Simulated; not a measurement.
# Tl_Al in AlN (P6_3mc), charge +1

Wanted: the geometry of Tl_Al at charge +1 in AlN (P6_3mc), and the states that it brings. We take a cell of 72 host atoms with 1 Al taken out and 1 Tl put in.

Method: plane-wave PAW DFT, r2SCAN; relaxation and single points of a defect supercell at fixed charge in a uniform background.

## (1) Set-up

The cell holds 72 atoms: 35 Al, 36 N and 1 Tl. Its edges and angles: a = 9.320 Å, b = 9.320 Å, c = 9.956 Å, α = 90.0°, β = 90.0°, γ = 120.0°. It derives from AlN (space group P6_3mc). Nearest the centre at fractional (0.444, 0.556, 0.500): Tl34 at 0.00 Å, N11 at 1.89 Å, N43 at 1.89 Å, N35 at 1.89 Å, N40 at 1.90 Å, Al9 at 3.07 Å, Al13 at 3.07 Å, Al41 at 3.07 Å. The cell carries charge +1.

As a file:

```xyz
72
Lattice="9.3196 0.0000 0.0000 -4.6598 8.0710 0.0000 0.0000 0.0000 9.9565" Properties=species:S:1:pos:R:3 pbc="T T T"
Al    1.5533    0.8968    2.4852
Al    0.0000    1.7936    4.9743
N     1.5533    0.8968    4.3848
N     0.0000    1.7936    1.8957
Al    1.5533    0.8968    7.4634
Al    0.0000    1.7936    9.9525
N     1.5533    0.8968    9.3631
N     0.0000    1.7936    6.8739
Al    0.0000    3.5871    2.4852
Al   -1.5533    4.4839    4.9743
N     0.0000    3.5871    4.3848
N    -1.5533    4.4839    1.8957
Al    0.0000    3.5871    7.4634
Al   -1.5533    4.4839    9.9525
N     0.0000    3.5871    9.3631
N    -1.5533    4.4839    6.8739
Al   -1.5533    6.2774    2.4852
Al   -3.1065    7.1742    4.9743
N    -1.5533    6.2774    4.3848
N    -3.1065    7.1742    1.8957
Al   -1.5533    6.2774    7.4634
Al   -3.1065    7.1742    9.9525
N    -1.5533    6.2774    9.3631
N    -3.1065    7.1742    6.8739
Al    4.6598    0.8968    2.4852
Al    3.1065    1.7936    4.9743
N     4.6598    0.8968    4.3848
N     3.1065    1.7936    1.8957
Al    4.6598    0.8968    7.4634
Al    3.1065    1.7936    9.9525
N     4.6598    0.8968    9.3631
N     3.1065    1.7936    6.8739
Al    3.1065    3.5871    2.4852
Tl    1.5533    4.4839    4.9743
N     3.1065    3.5871    4.3848
N     1.5533    4.4839    1.8957
Al    3.1065    3.5871    7.4634
Al    1.5533    4.4839    9.9525
N     3.1065    3.5871    9.3631
N     1.5533    4.4839    6.8739
Al    1.5533    6.2774    2.4852
Al    0.0000    7.1742    4.9743
N     1.5533    6.2774    4.3848
N     0.0000    7.1742    1.8957
Al    1.5533    6.2774    7.4634
Al    0.0000    7.1742    9.9525
N     1.5533    6.2774    9.3631
N     0.0000    7.1742    6.8739
Al    7.7663    0.8968    2.4852
Al    6.2130    1.7936    4.9743
N     7.7663    0.8968    4.3848
N     6.2130    1.7936    1.8957
Al    7.7663    0.8968    7.4634
Al    6.2130    1.7936    9.9525
N     7.7663    0.8968    9.3631
N     6.2130    1.7936    6.8739
Al    6.2130    3.5871    2.4852
Al    4.6598    4.4839    4.9743
N     6.2130    3.5871    4.3848
N     4.6598    4.4839    1.8957
Al    6.2130    3.5871    7.4634
Al    4.6598    4.4839    9.9525
N     6.2130    3.5871    9.3631
N     4.6598    4.4839    6.8739
Al    4.6598    6.2774    2.4852
Al    3.1065    7.1742    4.9743
N     4.6598    6.2774    4.3848
N     3.1065    7.1742    1.8957
Al    4.6598    6.2774    7.4634
Al    3.1065    7.1742    9.9525
N     4.6598    6.2774    9.3631
N     3.1065    7.1742    6.8739
```

Screening for the image-charge correction: ε∞ = (4.49, 4.49, 4.72), ε0 = (8.15, 8.15, 9.65), computed on the host (DFPT, PBEsol, on the r2SCAN cell), and a cell off the functional's own equilibrium shifts the ionic part.

The cell's shortest repeat is 9.3 Å.

Spin is on, and the cell's moment is fixed at 3 μB.

## (2) Relaxing the atoms, r2SCAN

Random displacements of about 0.05 Å break the site symmetry at the start, so that the relaxation can reach a distorted minimum if there is one. Forces are taken at one point at (¼, ¼, ¼). The cell holds 1 electron fewer than the neutral one, with a uniform background that keeps it neutral on the whole. The moment is locked at 3 μB to get this spin state; other moments, where tried, are runs of their own.

Input file qp1_M3.relax/input.yaml:

```yaml
crystal:
  lattice:
    - [9.31956554, 9.0e-08, 0.0]
    - [-4.65978284, 8.07098046, 0.0]
    - [0.0, 0.0, 9.95647772]
  atoms:
    - { symbol: Al, position: [0.22222222, 0.11111111, 0.24960167] }
    - { symbol: Al, position: [0.11111111, 0.22222222, 0.49960167] }
    - { symbol: "N", position: [0.22222222, 0.11111111, 0.44039833] }
    - { symbol: "N", position: [0.11111111, 0.22222222, 0.19039833] }
    - { symbol: Al, position: [0.22222222, 0.11111111, 0.74960167] }
    - { symbol: Al, position: [0.11111111, 0.22222222, 0.99960167] }
    - { symbol: "N", position: [0.22222222, 0.11111111, 0.94039833] }
    - { symbol: "N", position: [0.11111111, 0.22222222, 0.69039833] }
    - { symbol: Al, position: [0.22222222, 0.44444444, 0.24960167] }
    - { symbol: Al, position: [0.11111111, 0.55555556, 0.49960167] }
    - { symbol: "N", position: [0.22222222, 0.44444444, 0.44039833] }
    - { symbol: "N", position: [0.11111111, 0.55555556, 0.19039833] }
    - { symbol: Al, position: [0.22222222, 0.44444444, 0.74960167] }
    - { symbol: Al, position: [0.11111111, 0.55555556, 0.99960167] }
    - { symbol: "N", position: [0.22222222, 0.44444444, 0.94039833] }
    - { symbol: "N", position: [0.11111111, 0.55555556, 0.69039833] }
    - { symbol: Al, position: [0.22222222, 0.77777778, 0.24960167] }
    - { symbol: Al, position: [0.11111111, 0.88888889, 0.49960167] }
    - { symbol: "N", position: [0.22222222, 0.77777778, 0.44039833] }
    - { symbol: "N", position: [0.11111111, 0.88888889, 0.19039833] }
    - { symbol: Al, position: [0.22222222, 0.77777778, 0.74960167] }
    - { symbol: Al, position: [0.11111111, 0.88888889, 0.99960167] }
    - { symbol: "N", position: [0.22222222, 0.77777778, 0.94039833] }
    - { symbol: "N", position: [0.11111111, 0.88888889, 0.69039833] }
    - { symbol: Al, position: [0.55555556, 0.11111111, 0.24960167] }
    - { symbol: Al, position: [0.44444444, 0.22222222, 0.49960167] }
    - { symbol: "N", position: [0.55555556, 0.11111111, 0.44039833] }
    - { symbol: "N", position: [0.44444444, 0.22222222, 0.19039833] }
    - { symbol: Al, position: [0.55555556, 0.11111111, 0.74960167] }
    - { symbol: Al, position: [0.44444444, 0.22222222, 0.99960167] }
    - { symbol: "N", position: [0.55555556, 0.11111111, 0.94039833] }
    - { symbol: "N", position: [0.44444444, 0.22222222, 0.69039833] }
    - { symbol: Al, position: [0.55555556, 0.44444444, 0.24960167] }
    - { symbol: Tl, position: [0.44444444, 0.55555556, 0.49960167] }
    - { symbol: "N", position: [0.55555556, 0.44444444, 0.44039833] }
    - { symbol: "N", position: [0.44444444, 0.55555556, 0.19039833] }
    - { symbol: Al, position: [0.55555556, 0.44444444, 0.74960167] }
    - { symbol: Al, position: [0.44444444, 0.55555556, 0.99960167] }
    - { symbol: "N", position: [0.55555556, 0.44444444, 0.94039833] }
    - { symbol: "N", position: [0.44444444, 0.55555556, 0.69039833] }
    - { symbol: Al, position: [0.55555556, 0.77777778, 0.24960167] }
    - { symbol: Al, position: [0.44444444, 0.88888889, 0.49960167] }
    - { symbol: "N", position: [0.55555556, 0.77777778, 0.44039833] }
    - { symbol: "N", position: [0.44444444, 0.88888889, 0.19039833] }
    - { symbol: Al, position: [0.55555556, 0.77777778, 0.74960167] }
    - { symbol: Al, position: [0.44444444, 0.88888889, 0.99960167] }
    - { symbol: "N", position: [0.55555556, 0.77777778, 0.94039833] }
    - { symbol: "N", position: [0.44444444, 0.88888889, 0.69039833] }
    - { symbol: Al, position: [0.88888889, 0.11111111, 0.24960167] }
    - { symbol: Al, position: [0.77777778, 0.22222222, 0.49960167] }
    - { symbol: "N", position: [0.88888889, 0.11111111, 0.44039833] }
    - { symbol: "N", position: [0.77777778, 0.22222222, 0.19039833] }
    - { symbol: Al, position: [0.88888889, 0.11111111, 0.74960167] }
    - { symbol: Al, position: [0.77777778, 0.22222222, 0.99960167] }
    - { symbol: "N", position: [0.88888889, 0.11111111, 0.94039833] }
    - { symbol: "N", position: [0.77777778, 0.22222222, 0.69039833] }
    - { symbol: Al, position: [0.88888889, 0.44444444, 0.24960167] }
    - { symbol: Al, position: [0.77777778, 0.55555556, 0.49960167] }
    - { symbol: "N", position: [0.88888889, 0.44444444, 0.44039833] }
    - { symbol: "N", position: [0.77777778, 0.55555556, 0.19039833] }
    - { symbol: Al, position: [0.88888889, 0.44444444, 0.74960167] }
    - { symbol: Al, position: [0.77777778, 0.55555556, 0.99960167] }
    - { symbol: "N", position: [0.88888889, 0.44444444, 0.94039833] }
    - { symbol: "N", position: [0.77777778, 0.55555556, 0.69039833] }
    - { symbol: Al, position: [0.88888889, 0.77777778, 0.24960167] }
    - { symbol: Al, position: [0.77777778, 0.88888889, 0.49960167] }
    - { symbol: "N", position: [0.88888889, 0.77777778, 0.44039833] }
    - { symbol: "N", position: [0.77777778, 0.88888889, 0.19039833] }
    - { symbol: Al, position: [0.88888889, 0.77777778, 0.74960167] }
    - { symbol: Al, position: [0.77777778, 0.88888889, 0.99960167] }
    - { symbol: "N", position: [0.88888889, 0.77777778, 0.94039833] }
    - { symbol: "N", position: [0.77777778, 0.88888889, 0.69039833] }
  host:
    repeats: [3, 3, 2]
    atoms:
      - { symbol: Al, position: [0.66666667, 0.33333333, 0.49920333] }
      - { symbol: Al, position: [0.33333333, 0.66666667, 0.99920333] }
      - { symbol: "N", position: [0.66666667, 0.33333333, 0.88079667] }
      - { symbol: "N", position: [0.33333333, 0.66666667, 0.38079667] }
total_charge: 1
basis:
  ecutwfc: 500
  xc_grid: 2
hamiltonian:
  xc: r2scan
  pseudopotentials: { kind: paw, paw: { folder: soft_1 } }
kpoints:
  mp_grid: { grid: [1, 1, 1], shift: [0.25, 0.25, 0.25] }
magnetization:
  spin_polarized: true
  initial_magnetization: 3
  spin_locking: { lock_magnetization: hard }
scf:
  occupations: { method: fixed }
  max_iter: 60
output:
  forces: true
  charged_corrections:
    epsilon: [4.49, 4.49, 4.72]
    static_epsilon: [8.15, 8.15, 9.65]
    defect_position: [0.444444, 0.555556, 0.499602]
relax:
  f_tol: 0.02
  max_steps: 80
  random_displacement: { amplitude: 0.05, seed: 4941 }
checkpoint:
  write: "../qp1_M3.relax.run"
  compress: false
  write_wavefunctions: true
  write_every: 100000
```

The run is started by

```sh
$ dft run input.yaml --threads 4 --pin off --max-ram 15073MiB --backend cpu --events-out ev --progress --plain --runs-dir out
```

Numbers of over 12 decimals in the logs are rounded to 6 here.

What it wrote:

```text
[... repeated set-up lines and file paths are left out, and long positions are rounded to six places ...]
Warning: This run holds its total moment fixed (magnetization.spin_locking.lock_magnetization: hard) and mixes its density by anderson or broyden (scf.mixing.algorithm, typed or taken by auto). [...]
Engine: dft, aarch64-unknown-linux-gnu
Pseudopotentials: kind: paw
Pseudopotential: Al, paw, valence charge 3, recommended cutoff 500 eV (meta_gga), soft_1/Al.paw
Pseudopotential: N, paw, valence charge 5, recommended cutoff 500 eV (meta_gga), soft_1/N.paw
Pseudopotential: Tl, paw, valence charge 13, recommended cutoff 500 eV (meta_gga), soft_1/Tl.paw
Functional definition: r2SCAN
  parameter k0 = 0.174
  parameter k1 = 0.065
  parameter a1 = 4.9479
  exchange = r2scan_x(k0 = k0, k1 = k1, a1 = a1)
  correlation = r2scan_c
Crystal: 72 atoms, lattice volume = 748.907 Å³
Basis set: ecut = 500 eV, 18913 PW (Γ), exchange–correlation on 144×144×150 points (8 copies of the dense FFT grid, shifted against one another)
Bands: 222, of which v1, the nominal top of the filled ones, is band 149 counted from 1 (148 counted from 0)
Symmetry: 1 space group operations
k-points: 1
Non-local potential: Al, projectors of the file, l = 0: 2, l = 1: 2, l = 2: 1
Non-local potential: N, projectors of the file, l = 0: 2, l = 1: 2, l = 2: 1
Non-local potential: Tl, projectors of the file, l = 0: 2, l = 1: 2, l = 2: 2, l = 3: 1
PAW form: soft (Blöchl's): semilocal exchange-correlation on the pseudo side does not see the compensation charge
PAW frozen core: Al, regenerated for the run's functional (the file was generated under x = pbe(κ = 0.804, μ = 0.219515), c = pbe(β = 0.066725))
PAW frozen core: N, regenerated for the run's functional (the file was generated under x = pbe(κ = 0.804, μ = 0.219515), c = pbe(β = 0.066725))
PAW frozen core: Tl, regenerated for the run's functional (the file was generated under x = pbe(κ = 0.804, μ = 0.219515), c = pbe(β = 0.066725))
PAW one-centre angular grid: Al, 302 points (default); XC on 160 Gauss nodes
PAW one-centre angular grid: N, 302 points (default); XC on 160 Gauss nodes
PAW one-centre angular grid: Tl, 590 points (default); XC on 160 Gauss nodes
Initial density: superposition of atomic densities (chi_scale 0.1, normalization cell, long waves kept (reshape's long-wave potential 0.33 eV rms))
Starting moments: Σ|m| = 3 μB on 72 of 72 sites
Initial wavefunctions: pseudopotential atomic-orbital guess
Functional: x = r2scan, c = r2scan; τ floored in thin density (d = 2e-4 eV/Å³)
SCF iter   1: F=—  HF=-44375.484308 eV  |F-HF|=—  |Δ(HF+E_count)|=         —  Δρ=6.92e-2 (↑6.92e-2 ↓6.65e-2)  dr2=1.74e2  dr2_τ=4.86e0  dr2_m=1.45e-1  M=3.000 μB ∫|m|=3.002 μB  β_m=1.20  ethr=3.10e-3  ⟨swp⟩=4.0  Hψ=1518  notcnv=0  defer=134
preconditioner: auto → Resta (q_TF=auto, 2.339 Å⁻¹)  ε∞=3.3  [insulator: Δε(μ)=0.029 eV  Ē_g=15.370 eV  n_scr=162 (ndim 8)  ℏωp=23.3 eV  f_vac=0.000  ε∞_Penn≈3.3]
spin=Collinear: Resta preconditioning applied to the charge; magnetization (m = ρ↑ − ρ↓) channel mixes plain (no charge-response kernel on spin).
SCF iter   2: F=—  HF=-44340.910694 eV  |F-HF|=—  |Δ(HF+E_count)|=    3.46e1  Δρ=3.57e-2 (↑3.52e-2 ↓3.57e-2)  dr2=4.59e1  dr2_τ=4.07e-1  dr2_m=1.45e-1  M=3.000 μB ∫|m|=3.141 μB  β_m=1.20  ethr=3.10e-3  ⟨swp⟩=3.0  Hψ=776  notcnv=0  defer=138  κ⁻¹=1.0e0(r=1)
SCF iter   3: F=—  HF=-44336.209257 eV  |F-HF|=—  |Δ(HF+E_count)|=    4.70e0  Δρ=1.82e-2 (↑1.81e-2 ↓1.82e-2)  dr2=6.79e0  dr2_τ=7.24e-2  dr2_m=4.91e-2  M=3.000 μB ∫|m|=3.215 μB  β_m=1.20  ethr=3.10e-3  ⟨swp⟩=3.0  Hψ=704  notcnv=0  defer=139  κ⁻¹=7.5e-2(r=2)
SCF iter   4: F=—  HF=-44336.873289 eV  |F-HF|=—  |Δ(HF+E_count)|=   6.64e-1  Δρ=1.22e-2 (↑1.22e-2 ↓1.20e-2)  dr2=2.27e0  dr2_τ=3.47e-2  dr2_m=8.99e-3  M=3.000 μB ∫|m|=3.117 μB  β_m=1.20  ethr=2.29e-3  ⟨swp⟩=3.0  Hψ=679  notcnv=0  defer=143  κ⁻¹=1.5e-2(r=3)
SCF iter   5: F=—  HF=-44337.056838 eV  |F-HF|=—  |Δ(HF+E_count)|=   1.84e-1  Δρ=6.21e-3 (↑6.11e-3 ↓6.21e-3)  dr2=5.99e-1  dr2_τ=1.04e-2  dr2_m=2.07e-3  M=3.000 μB ∫|m|=3.090 μB  β_m=1.20  ethr=7.64e-4  ⟨swp⟩=2.0  Hψ=391  notcnv=0  defer=143  κ⁻¹=4.1e-3(r=4)
SCF iter   6: F=—  HF=-44337.123730 eV  |F-HF|=—  |Δ(HF+E_count)|=   6.69e-2  Δρ=1.57e-3 (↑1.33e-3 ↓1.57e-3)  dr2=5.04e-2  dr2_τ=1.13e-3  dr2_m=2.22e-3  M=3.000 μB ∫|m|=3.094 μB  β_m=1.20  ethr=2.02e-4  ⟨swp⟩=2.0  Hψ=313  notcnv=0  defer=143  κ⁻¹=6.2e-4(r=5)
SCF iter   7: F=—  HF=-44337.131272 eV  |F-HF|=—  |Δ(HF+E_count)|=   7.54e-3  Δρ=7.30e-4 (↑7.30e-4 ↓7.10e-4)  dr2=8.05e-3  dr2_τ=1.64e-4  dr2_m=1.79e-4  M=3.000 μB ∫|m|=3.088 μB  β_m=1.20  ethr=1.70e-5  ⟨swp⟩=2.0  Hψ=606  notcnv=0  defer=143  κ⁻¹=1.2e-4(r=6)
SCF iter   8: F=—  HF=-44337.132254 eV  |F-HF|=—  |Δ(HF+E_count)|=   9.82e-4  Δρ=4.68e-4 (↑4.44e-4 ↓4.68e-4)  dr2=3.28e-3  dr2_τ=6.17e-5  dr2_m=3.47e-5  M=3.000 μB ∫|m|=3.090 μB  β_m=1.20  ethr=2.71e-6  ⟨swp⟩=2.0  Hψ=742  notcnv=0  defer=143  κ⁻¹=1.7e-5(r=7)
SCF iter   9: F=—  HF=-44337.132671 eV  |F-HF|=—  |Δ(HF+E_count)|=   4.17e-4  Δρ=2.20e-4 (↑2.15e-4 ↓2.20e-4)  dr2=8.02e-4  dr2_τ=1.40e-5  dr2_m=2.03e-5  M=3.000 μB ∫|m|=3.091 μB  β_m=1.20  ethr=1.11e-6  ⟨swp⟩=2.5  Hψ=646  notcnv=0  defer=143  κ⁻¹=4.7e-6(r=8)
[...]
relax step   7: F+E_penalty+E_count = -44344.21259948 eV  Δ(F+E_penalty+E_count) = -1.072e-3 eV  max|allowed force component| = 1.784e-2 eV/Å  Δτ_max = 0.0067 Å  (10 SCF iters, accepted)
NSCF: frozen V_eff on 1 k-points
the band table was solved once a step of the walk had ended and its energy, with any forces and stress, was formed, with the checks that follow a solve (2464 applications of the Hamiltonian). They found nothing against the state; [...]
iter 1 solved again at ethr=2.32e-11 eV; its pass at ethr=3.10e-3 eV (dr2=6.89e-8 eV) is discarded
SCF iter   1: F=—  HF=-44344.212599 eV  |F-HF|=—  |Δ(HF+E_count)|=         —  Δρ=2.17e-6 (↑1.98e-6 ↓2.17e-6)  dr2=6.90e-8  dr2_τ=8.24e-10  dr2_m=6.36e-10  M=3.000 μB ∫|m|=3.287 μB  β_m=1.20  ethr=2.32e-11  ⟨swp⟩=1.0  Hψ=1238  notcnv=0
SCF iter   2: F=-44344.212599 eV  HF=-44344.212599 eV  |F-HF|=3.08e-8  |Δ(HF+E_count)|=   2.80e-8  Δρ=1.53e-6 (↑1.48e-6 ↓1.53e-6)  dr2=3.64e-8  dr2_τ=4.36e-10  dr2_m=3.53e-11  M=3.000 μB ∫|m|=3.287 μB  ethr=2.32e-11  ⟨swp⟩=3.0  Hψ=860  notcnv=0
SCF 8 converged in 2 iterations: F = -44344.212599 eV  dr2 = 3.64e-8
NSCF: frozen V_eff on 1 k-points
the band table was solved once a step of the walk had ended and its energy, with any forces and stress, was formed, with the checks that follow a solve (1608 applications of the Hamiltonian). They found nothing against the state; [...]
SCF converged after 2 iterations
Stability not checked: this state was not tested for a lower state beside it, because the mixer in use, unlike msr1, does not test its closes by its own steps (another_mixer; see scf.mixing.algorithm and scf.lower_state_search)
Magnetization: 3.0000 μB (150.0000 up, 147.0000 down)
Absolute magnetization: 3.2903 μB (∫|ρ↑−ρ↓|, with the PAW one-centre terms)
Spin contamination: 0.0181 ħ² per cell (⟨S²⟩ above its minimum at these occupations)
Per-site moments (μB) at R_I (Å): [(0.000152816, 0.773413), (-0.000764001, 0.759817), (0.011135, 0.772611), [... 69 left out ...]
Free energy (F): -44344.212599 eV
Harris-Foulkes:  -44344.212599 eV  (|F-HF|=3.08e-8)
Internal energy: -44344.212599 eV  (E = F + TS)
E sigma→0 (E₀):  -44344.212599 eV
Fermi energy:    8.691741 (↑ 9.737812, ↓ 7.029712) eV
--- Per-component energies (eV) ---
  E_band       = 449.950403
  E_kinetic    = 5921.798797
  E_local      = -8499.146855  (includes V_loc(G=0)·N_el)
  E_nonlocal   = 1883.539013
  E_hartree    = 3189.809452
  E_xc         = -3598.691316
  E_vxc        = -4336.647605  (∫ρ·V_xc dr)
  E_paw        = -31519.276100  (= ΣΔE_a)
  E_vpaw       = -1132.895314  (= ΣTr[D̂ρ^β])
  E_aug_tail   = 0.000290  (compensation charges beyond the density's cutoff)
  E_vtau       = 233.682679  (kinetic-family band-sum trace: ∫τ·v_τ [+ j·A + Jᵃ·Aᵃ] dr)
  E_ewald      = -11720.117318
  E_core_change = -2.128563  (= ΣΔE_core)
  E_smearing   = -0.000000  (= −TS)
  E_closure    = -0.000000  (closes the sum)
  E_deformation_potential = 17.520294  (in the stress; not in F)
  Σ components = -44344.212599   (vs F -44344.212599, Δ=0.00e0)
--- Forces (eV/Å), atoms counted from 1 ---
  atom   1  Al     0.00219598     0.00255744     0.00032054
  atom   2  Al    -0.00633768     0.00766687    -0.00983389
  [... 6 atoms left out ...]
  atom   9  Al     0.00196889     0.00057000     0.00266963
  [... 1 atom left out ...]
  atom  11  N      0.01793345    -0.00011703     0.01060834
  [... 1 atom left out ...]
  atom  13  Al     0.00367617    -0.00207713    -0.00524920
  [... 20 atoms left out ...]
  atom  34  Tl    -0.00376753     0.00574875    -0.00421983
  atom  35  N      0.00028317    -0.00519496    -0.00181435
  [... 1 atom left out ...]
  atom  37  Al    -0.00053224     0.00253141    -0.00897096
  [... 2 atoms left out ...]
  atom  40  N     -0.00116177    -0.00698437     0.01302396
  atom  41  Al     0.00010378    -0.00575250    -0.00016989
  [... 1 atom left out ...]
  atom  43  N      0.00199714    -0.00100712    -0.00542070
  [... 1 atom left out ...]
  atom  45  Al     0.00485533     0.00345938    -0.00284434
  [... 27 atoms left out ...]
  max |Σ_I F_I| component: 3.99e-2 eV/Å
--- Charged-cell corrections in eV (Makov–Payne, q = +1.000 e, ε = [8.150, 8.150, 9.650]) ---
  F (periodic)     = -44344.212599  (uncorrected; the corrections below are reported, never added to it)
  E_corr1          = +0.262777  (monopole, q²α_M/2ε̄L, of the cell on which ε is isotropic)
  F Makov-Payne    = -44343.949822  (F + E_corr1; no measured alignment; for a localised charge, not one spread in a band: unchecked)
  no potential alignment in this run, which stands beside a crystal: run the host's input off dft write-host-input, and read the two finished runs by dft place-levels (neither reads a slab, a wire or a sheet, whose cell leaves a vacuum)
--- Band table (eV) ---
  k-point 0 ↑: bands = ["-8.6717", "-8.4022", "-8.2979", "-8.1772", [... 214 left out ...] "18.3121", "18.4067", "18.4907", "18.6273"]
  k-point 0 ↓: bands = ["-8.4955", "-8.1880", "-8.1742", "-8.0266", [... 214 left out ...] "18.3502", "18.4538", "18.5319", "18.7301"]
--- Relaxed structure (7 steps of the walk, 6 accepted, 0 SCFs on fresh bases) ---
  F+E_penalty+E_count = -44344.21259948 eV   max|allowed force component| = 1.784e-2 eV/Å
  atoms:
    - { symbol: Al, position: [0.221015, 0.109513, 0.248886] }
    - { symbol: Al, position: [0.105415, 0.216809, 0.500585] }
    [... 6 atoms left out ...]
    - { symbol: Al, position: [0.215692, 0.439957, 0.241564] }
    [... 1 atom left out ...]
    - { symbol: N, position: [0.183292, 0.424432, 0.427712] }
    [... 1 atom left out ...]
    - { symbol: Al, position: [0.210893, 0.438867, 0.759858] }
    [... 20 atoms left out ...]
    - { symbol: Tl, position: [0.442764, 0.555010, 0.501255] }
    - { symbol: N, position: [0.579803, 0.418610, 0.421474] }
    [... 1 atom left out ...]
    - { symbol: Al, position: [0.558148, 0.440222, 0.759276] }
    [... 2 atoms left out ...]
    - { symbol: N, position: [0.442274, 0.556431, 0.744834] }
    - { symbol: Al, position: [0.558503, 0.782743, 0.241801] }
    [... 1 atom left out ...]
    - { symbol: N, position: [0.573936, 0.814692, 0.428137] }
    [... 1 atom left out ...]
    - { symbol: Al, position: [0.559732, 0.787682, 0.759931] }
    [... 27 atoms left out ...]
```

Elapsed: 3.9 min, on 4 threads of Arm Neoverse V2, shared host; peak memory 2.8 GiB.

[end of part 1 of 2]

[Logs are printed without paths, hosts, clocks, repeated set-up lines and the standing remarks that a program may print on its own settings, such as how far it seeks lower states.]

[Hosts, paths, dates, database ids (printed as entryN), source tags and the programs' standing remarks are cut or masked in the printed files.]

[A defect's name tells the site on which it was built; relaxed atoms can leave that site.]

[For some hosts the program warned that the k-mesh of the response run may be too coarse for force constants and the static dielectric constant; such warnings are not shown here.]
